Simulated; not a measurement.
# Calculated records

**Ce2In8Pt (P4/mmm): phonon-mediated transition temperature**

Symmetry: P4/mmm, No. 123, tetragonal system. The conventional cell has a = 4.684 Å, b = 4.684 Å, c = 12.195 Å, α = 90.00°, β = 90.00°, γ = 90.00°. Ce has 12 In at 3.25 to 3.31 Å nearest. In has 2 Pt at 2.78 Å and 3 In at 2.99 to 3.26 Å and 2 Ce at 3.25 Å nearest. Nearest to In lie 8 In at 3.31 Å and 4 Ce at 3.31 Å. In has 8 In at 3.26 to 3.31 Å and 4 Ce at 3.31 Å nearest. Nearest to Pt lie 8 In at 2.78 Å. Farther neighbours are not listed.

```
method                                : DFT PBEsol, scalar-relativistic, plane waves, PAW, the trivalent lanthanide norm-conserving with 4f in the core; PAW set nc+soft_1
program                               : unnamed code
settings of one run                   : cutoff 653.073 eV, 6×6×2 k-mesh, Methfessel-Paxton occupations, smearing width 0.2 eV, 12×12×8 scattering mesh, 2×2×1 q-mesh, PAW set nc+soft 1
cost                                  : 6 runs, 1.7 h in all on 8 threads of Arm Neoverse V1, shared host (the runs of this entry)
notes                                 : The files freeze the 4f shell of Ce into the core, so its moment is left out. The program’s warnings: mixed PAW set. The q mesh has one point along an axis, so branches along it are rough. The resistivity is not converged: the component that moves most changes by 11 % between the two finest meshes at 300 K. No spin–orbit coupling, which matters for Pt. By the run’s own test λ is not converged in the fine mesh: it moves by 9 % between the two finest. The run’s transport test calls it not converged in the mesh; ρ(300 K) moves by 11 % in the component that moves most. [rest of the remark cut]
meshes                                : q 2×2×1, k 6×6×2, scattering 12×12×8
coupling constant λ                   : 0.361
log mean phonon energy ħω_log         : 10.1 meV
Allen–Dynes Tc at μ* = 0.1            : 0.262 K
Allen–Dynes Tc at μ* = 0.13           : 0.0889 K
anisotropic Eliashberg Tc at μ* = 0.1 : 0.24 K
```

In the last run (PBEsol, q 2×2×1, k 6×6×2, scattering 12×12×8), with λ = 0.36 and ħω_log = 10.1 meV, Tc at μ* = 0.13 is 0.088 K by McMillan's formula and 0.089 K by Allen and Dynes's. Raising μ* from 0.10 to 0.16 lowers the Allen–Dynes value from 0.26 to 0.019 K.

[Logs are printed without paths, hosts, clocks, repeated set-up lines and the standing remarks that a program may print on its own settings, such as how far it seeks lower states.]

[Hosts, paths, dates, database ids (printed as entryN), source tags and the programs' standing remarks are cut or masked in the printed files.]
